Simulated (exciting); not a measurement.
## Electron–core-hole interaction in the Cl K spectrum of LiCl

Aim: the Cl K absorption edge of LiCl with the electron–hole interaction treated explicitly, and what each term of the kernel does.

Calculated with exciting sodium; X-ray absorption, core-level Bethe-Salpeter equation, exchange and statically screened direct term, Tamm-Dancoff, all-electron LAPW+lo LDA.

This is a report of a sequence of runs, with most program output left out.

The database entry behind the starting cell differs from later determinations by our own check (0.1 to 0.3 % short, probably kX units), so it need not match the best structure at ambient conditions.

### 1. The structure

It takes space group Fm-3m (No. 225, cubic). The conventional cell has a = 5.130 Å, b = 5.130 Å, c = 5.130 Å, α = 90.00°, β = 90.00°, γ = 90.00°. Nearest to Cl lie 6 Li at 2.56 Å. Nearest to Li lie 6 Cl at 2.56 Å. Farther neighbours and most contacts between anions are not listed.

As a file:

```xyz
2
Lattice="0.0000 2.5648 2.5648 2.5648 0.0000 2.5648 2.5648 2.5648 0.0000" Properties=species:S:1:pos:R:3 pbc="T T T"
Cl    2.5648    2.5648    2.5648
Li    0.0000    0.0000    0.0000
```

Differences between curves are given as r.m.s. difference over r.m.s. height.

### 2. The self-consistent potential

The species files are the program's own, with muffin-tin radii set in the input.

input.xml

```
<input>
  <title>LiCl</title>
  <structure speciespath="." autormt="false" epslat="1.0e-5">
    <crystal>
      <basevect>0.0000000000 4.8467128718 4.8467128718</basevect>
      <basevect>4.8467128718 0.0000000000 4.8467128718</basevect>
      <basevect>4.8467128718 4.8467128718 0.0000000000</basevect>
    </crystal>
    <species speciesfile="Cl.xml" rmt="2.300">
      <atom coord="0.5000000000 0.5000000000 0.5000000000"/>
    </species>
    <species speciesfile="Li.xml" rmt="2.300">
      <atom coord="0.0000000000 0.0000000000 0.0000000000"/>
    </species>
  </structure>
  <groundstate do="fromscratch" xctype="LDA_PW" ngridk="5 5 5" rgkmax="7" gmaxvr="14" nempty="8" swidth="0.001" maxscl="100" epsengy="1e-5"/>
</input>
```

On the command line:

```sh
OMP_NUM_THREADS=1 mpirun -n 2 exciting
```

Run time: 9 s. Hardware: 2 MPI ranks of Arm Neoverse V1, shared host.

The warnings file holds hints only, no warning.

The mesh shows a gap of 6.06 eV. Core levels (Dirac, from the valence top):

| atom | level | energy (eV) |
| --- | --- | --- |
| Cl | 1s1/2 | -2732.8 |
| Cl | 2s1/2 | -242.9 |
| Cl | 2p1/2 | -183.9 |
| Cl | 2p3/2 | -182.2 |

### 3. A richer basis for the empty states

Each species file gets more local orbitals, built from u and its energy derivative at 0.15 Ha and u at 0.9 Ha.

input.xml is that of step 2.

SPECIES.xml, added lines

```
<lo l="L">  <!-- L = 0, 1, 2 -->
  <wf matchingOrder="0" trialEnergy="0.1500" searchE="false"/>
  <wf matchingOrder="1" trialEnergy="0.1500" searchE="false"/>
  <wf matchingOrder="0" trialEnergy="0.9000" searchE="false"/>
</lo>
```

On the command line:

```sh
OMP_NUM_THREADS=1 mpirun -n 2 exciting
```

The job ended after 7.5 s (2 MPI ranks).

Against the first ground state the total energy moves by -7 meV an atom and the gap by -0.08 eV.

### 4. Screening, kernels and BSE for Cl atom 1

The absorber has 6 Li at 2.56 Å (octahedral, site symmetry m-3m).

Changes to input.xml since step 3:

```diff
@@ -15,3 +15,20 @@
   </structure>
-  <groundstate do="fromscratch" xctype="LDA_PW" ngridk="5 5 5" rgkmax="7" gmaxvr="14" nempty="8" swidth="0.001" maxscl="100" epsengy="1e-5"/>
+  <groundstate do="skip" xctype="LDA_PW" ngridk="5 5 5" rgkmax="7" gmaxvr="14" nempty="8" swidth="0.001" maxscl="100" epsengy="1e-5"/>
+  <xs xstype="BSE" ngridk="5 5 5" ngridq="5 5 5" vkloff="0.097 0.273 0.493" rgkmax="7" nempty="19" gqmax="3" lmaxapwwf="5" lmaxemat="2" broad="0.01654" tevout="true">
+    <energywindow intv="100.200 101.817" points="439"/>
+    <screening screentype="full" nempty="35"/>
+    <BSE xas="true" xasspecies="1" xasatom="1" xasedge="K" bsetype="singlet" nstlxas="1 15"/>
+    <qpointset>
+      <qpoint>0 0 0</qpoint>
+    </qpointset>
+    <plan>
+      <doonly task="xsgeneigvec"/>
+      <doonly task="writepmatxs"/>
+      <doonly task="scrgeneigvec"/>
+      <doonly task="scrwritepmat"/>
+      <doonly task="screen"/>
+      <doonly task="scrcoulint"/>
+      <doonly task="exccoulint"/>
+    </plan>
+  </xs>
 </input>
```

input.xml for the last start (plan only)

```
  <plan>
    <doonly task="bse"/>
  </plan>
```

On the command line:

```sh
OMP_NUM_THREADS=1 mpirun -n 2 exciting
OMP_NUM_THREADS=2 exciting
```

Wall time 13 min (2 MPI ranks).

Wall time by task: xsgeneigvec 2.2 s, writepmatxs 8.1 s, scrgeneigvec 2 s, scrwritepmat 1.6 s, screen 42 s, scrcoulint 4.1 min, exccoulint 7.5 min, bse 45 s.

The Cl K spectrum of Cl atom 1 (energy from the Kohn–Sham onset, core level to the lowest empty state found on the meshes used, 2738.57 eV; the ground-state mesh sets it, and the shifted mesh has its lowest transition 0.26 eV above it; Im ε scaled to the maximum of the singlet run; cut below the end of the band set):

| E (eV) | Im ε |
| --- | --- |
| -4.0 | 0.02 |
| -3.5 | 0.03 |
| -3.0 | 0.04 |
| -2.5 | 0.05 |
| -2.0 | 0.08 |
| -1.5 | 0.12 |
| -1.0 | 0.24 |
| -0.5 | 0.58 |
| 0.0 | 0.99 |
| 0.5 | 0.90 |
| 1.0 | 0.84 |
| 1.5 | 0.80 |
| 2.0 | 0.66 |
| 2.5 | 0.47 |
| 3.0 | 0.37 |
| 3.5 | 0.31 |
| 4.0 | 0.23 |
| 4.5 | 0.17 |
| 5.0 | 0.15 |
| 5.5 | 0.13 |
| 6.0 | 0.12 |
| 6.5 | 0.13 |
| 7.0 | 0.13 |
| 7.5 | 0.10 |
| 8.0 | 0.08 |
| 8.5 | 0.08 |
| 9.0 | 0.08 |
| 9.5 | 0.08 |
| 10.0 | 0.09 |
| 10.5 | 0.11 |
| 11.0 | 0.15 |
| 11.5 | 0.19 |
| 12.0 | 0.18 |
| 12.5 | 0.18 |
| 13.0 | 0.19 |
| 13.5 | 0.22 |
| 14.0 | 0.19 |
| 14.5 | 0.17 |
| 15.0 | 0.18 |
| 15.5 | 0.16 |
| 16.0 | 0.13 |
| 16.5 | 0.12 |
| 17.0 | 0.11 |
| 17.5 | 0.11 |

Maxima (height): 0.0 eV (1.00), 11.6 eV (0.19) and 13.6 eV (0.22).

The Hamiltonian has 3750 rows. The lowest groups of eigenvalues and the brightest ones, on the scale above (the program counts from the shifted mesh's onset, 0.26 eV higher). Core spinors bring spin-forbidden partners, so dark means forbidden by spin or by symmetry, and the shifted mesh splits states that symmetry would keep together:

| energy (eV) | states within 10 meV | relative strength |
| --- | --- | --- |
| -1.710 | 2 | 2.9e-4 |
| -0.464 | 2 | 0.026 |
| -0.417 | 4 | 0.17 |
| -0.387 | 2 | 0.0018 |
| -0.246 | 2 | 0.47 |
| -0.192 | 2 | 0.036 |
| -0.151 | 2 | 0.78 |
| -0.098 | 2 | 1.00 |
| 0.036 | 2 | 0.59 |
| 0.458 | 2 | 0.30 |
| 0.937 | 2 | 0.24 |
| 2.004 | 4 | 0.32 |

### 5. Independent particles

Changes to input.xml since step 4:

```diff
@@ -19,3 +19,3 @@
     <screening screentype="full" nempty="35"/>
-    <BSE xas="true" xasspecies="1" xasatom="1" xasedge="K" bsetype="singlet" nstlxas="1 15"/>
+    <BSE xas="true" xasspecies="1" xasatom="1" xasedge="K" bsetype="IP" nstlxas="1 15"/>
     <qpointset>
@@ -24,9 +24,3 @@
     <plan>
-      <doonly task="xsgeneigvec"/>
-      <doonly task="writepmatxs"/>
-      <doonly task="scrgeneigvec"/>
-      <doonly task="scrwritepmat"/>
-      <doonly task="screen"/>
-      <doonly task="scrcoulint"/>
-      <doonly task="exccoulint"/>
+      <doonly task="bse"/>
     </plan>
```

On the command line:

```sh
OMP_NUM_THREADS=2 exciting
```

Elapsed: 1.5 s, on 2 threads.

Maxima (height): 5.0 eV (0.71), 7.9 eV (0.27), 14.8 eV (0.23) and 16.2 eV (0.28). Against the singlet run the r.m.s. difference is 93 %. Moving the earlier curve by +4.0 eV leaves 35 %. The highest maximum lies at 5.0 eV (0.71), against 0.0 eV (1.00).

### 6. Exchange alone

Changes to input.xml since step 5:

```diff
@@ -19,3 +19,3 @@
     <screening screentype="full" nempty="35"/>
-    <BSE xas="true" xasspecies="1" xasatom="1" xasedge="K" bsetype="IP" nstlxas="1 15"/>
+    <BSE xas="true" xasspecies="1" xasatom="1" xasedge="K" bsetype="RPA" nstlxas="1 15"/>
     <qpointset>
```

On the command line:

```sh
OMP_NUM_THREADS=2 exciting
```

Run time: 45 s. Hardware: 2 threads.

Maxima (height): 5.0 eV (0.71), 7.9 eV (0.27), 14.8 eV (0.23) and 16.2 eV (0.28). The spectrum is that of the independent-particle run within 1 %.

### 7. Another input

In this try the input is made faulty on purpose, to show what that does.

Changes to input.xml since step 6:

```diff
@@ -16,6 +16,6 @@
   <groundstate do="skip" xctype="LDA_PW" ngridk="5 5 5" rgkmax="7" gmaxvr="14" nempty="8" swidth="0.001" maxscl="100" epsengy="1e-5"/>
-  <xs xstype="BSE" ngridk="5 5 5" ngridq="5 5 5" vkloff="0.097 0.273 0.493" rgkmax="7" nempty="19" gqmax="3" lmaxapwwf="5" lmaxemat="2" broad="0.01654" tevout="true">
+  <xs xstype="BSE" ngridk="5 5 5" ngridq="5 5 5" vkloff="0.097 0.273 0.493" rgkmax="7" nempty="19" gqmax="0.6" lmaxapwwf="5" lmaxemat="2" broad="0.01654" tevout="true">
     <energywindow intv="100.200 101.817" points="439"/>
     <screening screentype="full" nempty="35"/>
-    <BSE xas="true" xasspecies="1" xasatom="1" xasedge="K" bsetype="RPA" nstlxas="1 15"/>
+    <BSE xas="true" xasspecies="1" xasatom="1" xasedge="K" bsetype="singlet" nstlxas="1 15"/>
     <qpointset>
@@ -24,3 +24,6 @@
     <plan>
-      <doonly task="bse"/>
+      <doonly task="xsgeneigvec"/>
+      <doonly task="screen"/>
+      <doonly task="scrcoulint"/>
+      <doonly task="exccoulint"/>
     </plan>
```

On the command line:

```sh
OMP_NUM_THREADS=1 mpirun -n 2 exciting
```

The job ended after 7.5 s (2 MPI ranks).

The run ended with an error.

What this input changed: cutoff of the kernels (bohr⁻¹) from 3 to 0.6.

### 8. The levels of theory side by side

| level | curve passes 0.15 (eV) | highest maximum (eV) | its height |
| --- | --- | --- | --- |
| IP | 1.4 | 5.0 | 0.71 |
| RPA | 1.4 | 5.0 | 0.71 |
| singlet | -1.3 | 0.0 | 1.00 |

| E (eV) | IP | RPA | singlet |
| --- | --- | --- | --- |
| -4.0 | 0.01 | 0.01 | 0.02 |
| -3.0 | 0.01 | 0.01 | 0.04 |
| -2.0 | 0.01 | 0.01 | 0.08 |
| -1.0 | 0.02 | 0.02 | 0.24 |
| 0.0 | 0.04 | 0.04 | 0.99 |
| 1.0 | 0.11 | 0.11 | 0.84 |
| 2.0 | 0.20 | 0.20 | 0.66 |
| 3.0 | 0.30 | 0.30 | 0.37 |
| 4.0 | 0.52 | 0.51 | 0.23 |
| 5.0 | 0.71 | 0.71 | 0.15 |
| 6.0 | 0.47 | 0.47 | 0.12 |
| 7.0 | 0.25 | 0.25 | 0.13 |
| 8.0 | 0.26 | 0.26 | 0.08 |
| 9.0 | 0.16 | 0.16 | 0.08 |
| 10.0 | 0.12 | 0.12 | 0.09 |
| 11.0 | 0.11 | 0.11 | 0.15 |
| 12.0 | 0.15 | 0.15 | 0.18 |
| 13.0 | 0.17 | 0.17 | 0.19 |
| 14.0 | 0.19 | 0.19 | 0.19 |
| 15.0 | 0.23 | 0.23 | 0.18 |
| 16.0 | 0.27 | 0.27 | 0.13 |
| 17.0 | 0.23 | 0.23 | 0.11 |

### 9. Results

```json
{"absorber and edge": "Cl K, atom 1", "surroundings": "6 Li at 2.56 Å (octahedral, site symmetry m-3m)", "first bright state": "-0.42 eV from the Kohn–Sham onset, on this mesh", "highest maximum": "0.0 eV", "cost of the BSE run": "13 min on 2 MPI ranks of Arm Neoverse V1, shared host; the last task ran on as many threads"}
```

What this shows: Is a core exciton bound? Undecided on this mesh: the first bright state (over 5 % of the brightest) lies at -0.42 eV from the Kohn–Sham onset and at -0.68 eV from the lowest bare transition of its own mesh; weaker or dark states reach down to -1.71 eV. Exchange alone changes the independent-particle spectrum by 0.1 % r.m.s. A mesh of 125 points doesn't converge binding energies. Exchange and the short-range direct term aren't converged in the kernel cutoff. The zero comes from the unshifted 5×5×5 ground-state mesh; it is exact only where the band minimum lies on that mesh. The Kohn–Sham onset, 2739 eV, is no photon energy: the scale needs a rigid shift. No quasiparticle correction widens the gap or stretches the bands. Vibrations and energy-dependent lifetimes are left out. The structure is a published determination, not relaxed.

[Logs are printed without paths, hosts, clocks, repeated set-up lines and the standing remarks that a program may print on its own settings, such as how far it seeks lower states.]

[Hosts, paths, dates, database ids (printed as entryN), source tags and the programs' standing remarks are cut or masked in the printed files.]
